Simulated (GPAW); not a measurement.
## Dielectric function and optical constants of HfC

Aim: the dielectric function of HfC, and the optical constants that follow from it. The cell comes from an older database entry, whose edges can differ from later determinations, mostly by under a per cent.

Program: GPAW 26.7.0. Level of theory: DFT, LDA, plane-wave PAW (GPAW data sets), scalar-relativistic, RPA, optical limit. Results are calculated unless marked as measured.

The database entry behind the starting cell differs from later determinations by our own check (about 0.2 % long), so it need not match the best structure at ambient conditions.

## Step 1: Starting point

It takes space group Fm-3m (No. 225, cubic). Conventional cell: a = 4.650 Å, b = 4.650 Å, c = 4.650 Å, α = 90.00°, β = 90.00°, γ = 90.00°. Hf has 6 C at 2.33 Å nearest. C has 6 Hf at 2.33 Å nearest. Farther neighbours are not listed.

As a file:

```xyz
2
Lattice="0.0000 2.3250 2.3250 2.3250 0.0000 2.3250 2.3250 2.3250 0.0000" Properties=species:S:1:pos:R:3 pbc="T T T"
Hf    2.3250    2.3250    2.3250
C     0.0000    0.0000    0.0000
```

## Step 2: Bands for the response

The response needs many more empty bands than the density does.

This step: DFT, LDA, plane-wave PAW (GPAW data sets), scalar-relativistic, bands at fixed density (GPAW 26.7.0).

nscf.py

```python
from ase.dft.bandgap import bandgap
from gpaw import GPAW, FermiDirac

calc = GPAW('gs.gpw').fixed_density(kpts={'size': (13, 13, 13), 'gamma': True}, nbands=29, convergence={'bands': 23},
                                    occupations=FermiDirac(0.05), txt='nscf.txt')
print('gap (eV)', bandgap(calc, output=None)[0])
print('direct gap (eV)', bandgap(calc, direct=True, output=None)[0])
print('top band over the Fermi level (eV)', min(calc.get_eigenvalues(kpt=k)[22] for k in range(len(calc.get_ibz_k_points()))) - calc.get_fermi_level())
calc.write('full.gpw', mode='all')
```

Command:

```console
OMP_NUM_THREADS=1 python nscf.py
```

Numbers of over 12 decimals in the logs are rounded to 6 here.

The log of the run:

```text
Diagonalizing LCAO Hamiltonian
Converting LCAO to pw mode
convergence criteria:
- Maximum integral of absolute [eigenst]ate change: 4e-08 eV^2 / valence electron
maximum number of iterations: 150

SCF iterations
|iter     |      energy | eigst |  dens |
|iter:   1||             | +2.80 |       |
|iter:   2||             | +0.68 |       |
|iter:   3||             | -1.26 |       |
|iter:   4||             | -3.21 |       |
|iter:   5||             | -5.04 |       |
|iter:   6||             | -6.94 |       |
|iter:   7||             | -7.83c|       |
SCF steps: 7
  __  _  _
 | _ |_)|_||  |
 |__||  | ||/\| - 26.7.0

Versions:
  Python: 3.12.14
  ASE:    3.29.0
  Numpy:  2.5.5
  Scipy:  1.18.1
  Libxc:  7.0.0

Input parameters:
  mode=PW(ecut=500.0),
  convergence={'bands': 23},
  gpts=array([18, 18, 18]),
  kpts=MonkhorstPack(size=(13, 13, 13), gamma=True),
  maxiter=150,
  nbands=29,
  occupations=Occupations(name='fermi-dirac', width=0.05, fixmagmom=False),
  parallel={},
  xc=XC(name='LDA')

--- standard output ---
gap (eV) 0.0
direct gap (eV) 0.0
top band over the Fermi level (eV) 28.317852
```

Run time: 28 s. Hardware: 1 thread of Arm Neoverse V1, shared host; peak memory 0.18 GiB.

## Step 3: Dielectric function, RPA

Transitions between filled and empty bands, summed over the zone, give the optical response, so mesh, band count and broadening shape it.

The induced potential is part of this response.

This step: DFT, LDA, plane-wave PAW (GPAW data sets), scalar-relativistic, RPA, optical limit (GPAW 26.7.0).

df.py

```python
from gpaw.response.df import DielectricFunction

df = DielectricFunction('full.gpw', frequencies={'type': 'nonlinear', 'domega0': 0.03, 'omega2': 8},
                        ecut=50,
                        eta=0.15,
                        nbands=23,
                        rate=0.05,
                        txt='df.txt')
for direction in ['x']:
    df.get_dielectric_function(xc='RPA', direction=direction, filename=f'df_{direction}.csv')
```

Command:

```console
OMP_NUM_THREADS=1 python df.py
```

The log of the run:

```text
Using integrator: PointIntegrator
NonLinearFrequencyDescriptor(from 0.000 to 93.938 eV, 535 points)
Nonperiodic BCs:  [False False False]
Using integrator: PointIntegrator
NonLinearFrequencyDescriptor(from 0.000 to 93.938 eV, 535 points)
Nonperiodic BCs:  [False False False]
Using integrator: PointIntegrator

Calculating chi0 body with:
    Ground state adapter containing:
    Number of spins: 1
    Number of kpoints: 2197
    Number of irreducible kpoints: 84
    Number of completely occupied states: 5
    Number of partially occupied states: 9

    Linear response parametrization:
    q_c: [0.0, 0.0, 0.0]
    Number of frequency points: 535
    Planewave cutoff: 50.0
    Number of bands: 23
    Number of planewaves: 15
    Broadening (eta): 0.15

Integrating chi0 body.

Symmetries of q_c:
    Direct symmetries (Uq -> q): 48
    Indirect symmetries (TUq -> q): 0
In total 48 allowed symmetries.

84 groups of equivalent kpoints. 96.176604% reduction.

Integral kind: spectral function

Calculating chi0 optical extensions with:
    Ground state adapter containing:
    Number of spins: 1
    Number of kpoints: 2197
    Number of irreducible kpoints: 84
    Number of completely occupied states: 5
    Number of partially occupied states: 9

    Linear response parametrization:
    Number of frequency points: 535
    Planewave cutoff: 50.0
    Number of bands: 23
    Number of planewaves: 15
    Broadening (eta): 0.15
Integrating chi0 head and wings.

Symmetries of q_c:
    Direct symmetries (Uq -> q): 48
    Indirect symmetries (TUq -> q): 0
In total 48 allowed symmetries.

84 groups of equivalent kpoints. 96.176604% reduction.

Integral kind: spectral function wings

Calculating drude chi0 with:
    Number of frequency points:535
    Plasma frequency decay rate: 0.05 eV

    Ground state adapter containing:
    Number of spins: 1
    Number of kpoints: 2197
    Number of irreducible kpoints: 84
    Number of completely occupied states: 5
    Number of partially occupied states: 9

Symmetries of q_c:
    Direct symmetries (Uq -> q): 48
    Indirect symmetries (TUq -> q): 0
In total 48 allowed symmetries.

84 groups of equivalent kpoints. 96.176604% reduction.

Integral kind: intraband
Plasma frequency:
[[2.2-0.j 0. +0.j 0. -0.j]
 [0. +0.j 2.2-0.j 0. +0.j]
 [0. +0.j 0. -0.j 2.2-0.j]]
```

Run time: 8.7 s. Hardware: 1 thread; peak memory 0.22 GiB.

Some rows of df_x.csv (energy; Re and Im without local fields; Re and Im with them):

```text
0.000000, 2015.232178, -0.000000, 2014.852810, -0.000000
0.429336, 21.485424, 73.806461, 21.246899, 73.460588
0.878195, -5.029024, 24.822117, -5.044446, 24.723799
1.347938, 8.119932, 20.473813, 8.117170, 20.381234
1.840057, 2.518414, 12.299948, 2.481019, 12.279816
2.356191, 5.457026, 11.085648, 5.382251, 11.038612
2.898142, 3.140025, 11.199613, 3.116190, 11.182682
3.467895, 2.557438, 8.381068, 2.450687, 8.377479
4.067647, 4.582912, 7.300177, 4.541585, 7.271578
4.699832, 2.332284, 8.851735, 2.316336, 8.776708
5.367152, 3.379803, 6.733208, 3.353649, 6.676289
6.072622, 0.864288, 7.325490, 0.848980, 7.314272
6.819608, 2.111672, 6.774400, 2.110243, 6.772962
7.611886, -0.030223, 5.849298, -0.021128, 5.876922
8.453705, 0.790135, 6.126102, 0.814811, 6.201746
9.349861, -0.845779, 5.478874, -0.924380, 5.607693
10.305790, -0.780056, 5.012986, -0.986184, 5.074676
11.327680, -2.294616, 4.975858, -2.491801, 4.892729
12.422601, -1.967364, 2.448053, -2.082481, 2.329986
13.598673, -1.095918, 1.374621, -1.159458, 1.264750
```

The Im ε, E ∥ x has structure finer than the step of the table below, so its rows give means over 0.25 eV, whole bins alone (the curve runs from 0.305 to 14.0 eV). Peaks (eV: height): 0.429: 73.5.

Sum at mesh points, not converged in k. The Im ε, E ∥ x by photon energy; means over each step:

```csv
photon energy (eV),"Im ε, E ∥ x"
0.50,66.4
0.75,34.8
1.00,18.2
1.25,18.3
1.50,19.8
1.75,14.0
2.00,11.9
2.25,10.1
2.50,10.9
2.75,11.0
3.00,10.3
3.25,9.13
3.50,8.29
3.75,7.26
4.00,7.10
4.25,8.65
4.50,8.60
4.75,8.25
5.00,6.89
5.25,6.79
5.50,7.66
5.75,7.89
6.00,7.62
6.25,6.19
6.50,6.38
6.75,6.74
7.00,7.38
7.25,7.27
7.50,6.58
7.75,5.89
8.00,5.88
8.25,5.70
8.50,6.25
8.75,6.43
9.00,6.16
9.25,5.64
9.50,5.22
9.75,5.39
10.00,4.72
10.25,4.83
10.50,4.37
10.75,4.34
11.00,5.31
11.25,5.21
11.50,4.55
11.75,3.42
12.00,2.54
12.25,2.16
12.50,2.18
12.75,1.78
13.00,1.58
13.25,1.44
13.50,1.28
13.75,1.31
```

Values under 1 per cm are given as 1; sum at mesh points, not converged in k. Table of absorption coefficient, E ∥ x by photon energy:

```csv
photon energy (eV),"absorption coefficient, E ∥ x (1/cm)"
0.492,2.8e5
1.010,2.9e5
1.486,4.5e5
1.985,4.5e5
2.508,4.9e5
3.018,6.0e5
3.510,6.1e5
3.980,5.7e5
4.516,7.9e5
4.981,7.7e5
5.515,9.2e5
6.021,1.1e6
6.494,1.0e6
6.985,1.2e6
7.496,1.4e6
8.026,1.4e6
8.516,1.5e6
9.023,1.7e6
9.483,1.7e6
10.026,1.8e6
10.519,1.8e6
11.029,2.0e6
11.479,2.3e6
12.023,2.2e6
12.504,2.1e6
13.000,1.9e6
13.512,1.7e6
```

The reflectivity at normal incidence, E ∥ x has structure finer than the step of the table below, so its rows give means over 0.5 eV, whole bins alone (the curve runs from 0.305 to 14.0 eV). Peaks (eV: height): 0.56: 70.4, 1.45: 52.2, 7.44: 36.4, 9.89: 38.8, 10.45: 38.8, 12.02: 56.8, 12.67: 52.9.

Sum at mesh points, not converged in k. Table of reflectivity at normal incidence, E ∥ x by photon energy; means over each step:

```csv
photon energy (eV),"reflectivity at normal incidence, E ∥ x (%)"
1.0,53.3
1.5,49.9
2.0,40.8
2.5,37.9
3.0,38.2
3.5,34.2
4.0,30.5
4.5,34.9
5.0,31.8
5.5,31.7
6.0,34.0
6.5,29.8
7.0,33.0
7.5,34.5
8.0,31.7
8.5,32.4
9.0,36.2
9.5,35.7
10.0,36.5
10.5,35.9
11.0,36.5
11.5,48.3
12.0,54.6
12.5,50.4
13.0,50.4
13.5,46.2
```

The Im ε, E ∥ x has structure finer than the step of the table below, so its rows give means over 0.25 eV, whole bins alone (the curve runs from 0.305 to 14.0 eV). Peaks (eV: height): without local fields 0.429: 73.8; with local fields 0.429: 73.5.

Sum at mesh points, not converged in k. Table of Im ε, E ∥ x by photon energy; means over each step:

```csv
photon energy (eV),without local fields,with local fields
0.50,66.7,66.4
0.75,35.0,34.8
1.00,18.3,18.2
1.25,18.4,18.3
1.50,19.9,19.8
1.75,14.0,14.0
2.00,11.9,11.9
2.25,10.2,10.1
2.50,11.0,10.9
2.75,11.1,11.0
3.00,10.3,10.3
3.25,9.13,9.13
3.50,8.31,8.29
3.75,7.32,7.26
4.00,7.14,7.10
4.25,8.68,8.65
4.50,8.67,8.60
4.75,8.31,8.25
5.00,6.91,6.89
5.25,6.84,6.79
5.50,7.71,7.66
5.75,7.91,7.89
6.00,7.63,7.62
6.25,6.22,6.19
6.50,6.39,6.38
6.75,6.74,6.74
7.00,7.38,7.38
7.25,7.27,7.27
7.50,6.56,6.58
7.75,5.86,5.89
8.00,5.84,5.88
8.25,5.64,5.70
8.50,6.16,6.25
8.75,6.31,6.43
9.00,6.02,6.16
9.25,5.51,5.64
9.50,5.08,5.22
9.75,5.24,5.39
10.00,4.62,4.72
10.25,4.76,4.83
10.50,4.33,4.37
10.75,4.34,4.34
11.00,5.34,5.31
11.25,5.27,5.21
11.50,4.63,4.55
11.75,3.53,3.42
12.00,2.66,2.54
12.25,2.26,2.16
12.50,2.31,2.18
12.75,1.89,1.78
13.00,1.67,1.58
13.25,1.55,1.44
13.50,1.39,1.28
13.75,1.44,1.31
```

The loss function −Im 1/ε at q → 0, E ∥ x has structure finer than the step of the table below, so its rows give means over 0.5 eV, whole bins alone (the curve runs from 0.305 to 14.0 eV). Peaks (eV: height): 10.66: 0.242.

Sum at mesh points, not converged in k. The loss function −Im 1/ε at q → 0, E ∥ x by energy loss; means over each step:

```csv
energy loss (eV),"loss function −Im 1/ε at q → 0, E ∥ x"
1.0,0.0477
1.5,0.0520
2.0,0.0814
2.5,0.0780
3.0,0.0900
3.5,0.110
4.0,0.105
4.5,0.102
5.0,0.128
5.5,0.117
6.0,0.132
6.5,0.145
7.0,0.132
7.5,0.153
8.0,0.170
8.5,0.160
9.0,0.163
9.5,0.183
10.0,0.196
10.5,0.212
11.0,0.187
11.5,0.158
12.0,0.179
12.5,0.235
13.0,0.286
13.5,0.390
```

Optical constants at common wavelengths, from n + ik = √ε:

```csv
wavelength (nm),n,k,R (%),1/α
1550,3.52,4.229,63.2,29 nm
800,3.18,2.917,51.0,22 nm
532,2.95,1.804,37.4,23 nm
450,2.86,1.942,38.7,18 nm
308,2.52,1.414,29.9,17 nm
248,2.20,1.521,29.9,13 nm
193,2.07,1.490,28.9,10 nm
```

In reflection the computed colour is grey: x = 0.318, y = 0.325, luminous reflectivity 38 %.

## Step 4: Outcome

At this level (LDA, RPA) HfC is a metal. The mesh is too coarse to trust the carriers' weight, the reflectivity or the colour to better than tens of per cent. In reflection the computed colour is grey: x = 0.318, y = 0.325, luminous reflectivity 38 %. The carriers' damping of 0.05 eV is typed, not computed; it shapes the response at the lowest energies. Spin-orbit coupling is left out although heavy atoms are present. In this version of GPAW the matrix elements of the optical limit are incomplete, which can lower ε − 1 by up to a tenth where first-row anions or d states rule, and shift it by more in d metals. GPAW's carrier term has the form −ωp²/(ω + i·rate)², which damps like twice the rate and fails at low energy, so the curves leave the lowest energies out. The sum runs over mesh points 0.18 Å⁻¹ apart with no interpolation, so peaks are partly noise of the mesh, and the Drude plasma energy, a sum over the Fermi surface, isn't converged.

[Machine, clock and banner lines and Python warnings are left out of the logs.]

[Logs are printed without paths, hosts, clocks, repeated set-up lines and the standing remarks that a program may print on its own settings, such as how far it seeks lower states.]

[Hosts, paths, dates, database ids (printed as entryN), source tags and the programs' standing remarks are cut or masked in the printed files.]
